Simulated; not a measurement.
# SiC (Moissanite, P6_3mc): mode 7 E2 against volume, fitted and tested on a withheld row

System: SiC (Moissanite, P6_3mc), 2 C and 2 Si in the cell. From the study “SiC (Moissanite, P6_3mc): zone-centre modes under pressure”.

Method: DFT PBE, scalar-relativistic, plane waves, PAW; PAW set soft_1. Settings shared by all rows: cutoff 420 eV. These are harmonic frequencies at zero temperature: anharmonic shifts, linewidths and thermal expansion are left out. Only the zone centre was solved, so an instability at another wavevector cannot show here.

Without the LO-TO term; each mode is tracked from rest by its pattern, and modes that stay within 0.3 cm⁻¹ of each other stand once; shape and atoms are relaxed in each cell where symmetry leaves them free.

The table, with one value held back:

```
volume (Å³/atom)  mode 7 E2 (cm⁻¹)
          9.4523             853.2
          9.6623             829.2
          9.8724             806.3
          10.082                 ?
          10.292             763.1
          10.397             752.8
          10.503             742.8
          10.713             723.3
          10.923             704.5
          11.133             686.5
```

Q: Choose a law, fit it, and give the withheld mode 7 E2 (volume = 10.082 Å³/atom).

**Law.** A mode obeys ln ω = const − γ ln V where its Grüneisen parameter γ is constant; over this range γ drifts, so a cubic in u = ln(V/10.397) is fitted. In symbols, ln ω = c0 + c1 u + c2 u² + c3 u³, with mode 7 E2 in cm⁻¹.

**Fit.** Least squares on 9 rows gives c0 = 6.62391, c1 = -1.335, c2 = -0.21779 and c3 = 0.11328.

```
volume (Å³/atom)    ln ω  computed     fit  computed − fit
          9.4523  6.7490     853.2  853.21           -0.01
          9.6623  6.7205     829.2  829.26           -0.06
          9.8724  6.6925     806.3  806.28            0.02
          10.292  6.6374     763.1  763.14           -0.04
          10.397  6.6238     752.8  752.88           -0.08
          10.503  6.6104     742.8  742.74            0.06
          10.713  6.5838     723.3  723.24            0.06
          10.923  6.5575     704.5  704.51           -0.01
          11.133  6.5316     686.5  686.51           -0.01
```

At u = 0 the slope gives γ = −c1 = 1.33, and γ changes by −2 c2 = 0.436 per unit of ln V.

**Prediction.** At volume = 10.082 Å³/atom, the fit gives ln ω = 6.6648, so the law predicts 784.29 cm⁻¹. The computed value is 784.2 cm⁻¹, 0.09 below the prediction (under 0.1 % of it). The row lies between fitted rows, so this is an interpolation.

Measured cost of this study's runs, whether or not they are used above (PBE, SiC, 4 atoms, cutoff 420 eV), all on 4 threads of Intel Xeon Platinum 8259CL at 2.50GHz (Skylake/Cascade Lake), shared host:

| run | k-mesh | runs | wall time |
| --- | --- | --- | --- |
| cell relaxation | 9×9×4 | 1 | 4.8 s |
| cell relaxation | 12×12×6 | 11 | 5 to 9.3 s each |
| DFPT phonons and Raman tensors | 12×12×6 | 1 | 2.9 min |
| DFPT phonons | 12×12×6 | 9 | 36 to 47 s each |

[Logs are printed without paths, hosts, clocks, repeated set-up lines and the standing remarks that a program may print on its own settings, such as how far it seeks lower states.]

[Hosts, paths, dates, database ids (printed as entryN), source tags and the programs' standing remarks are cut or masked in the printed files.]
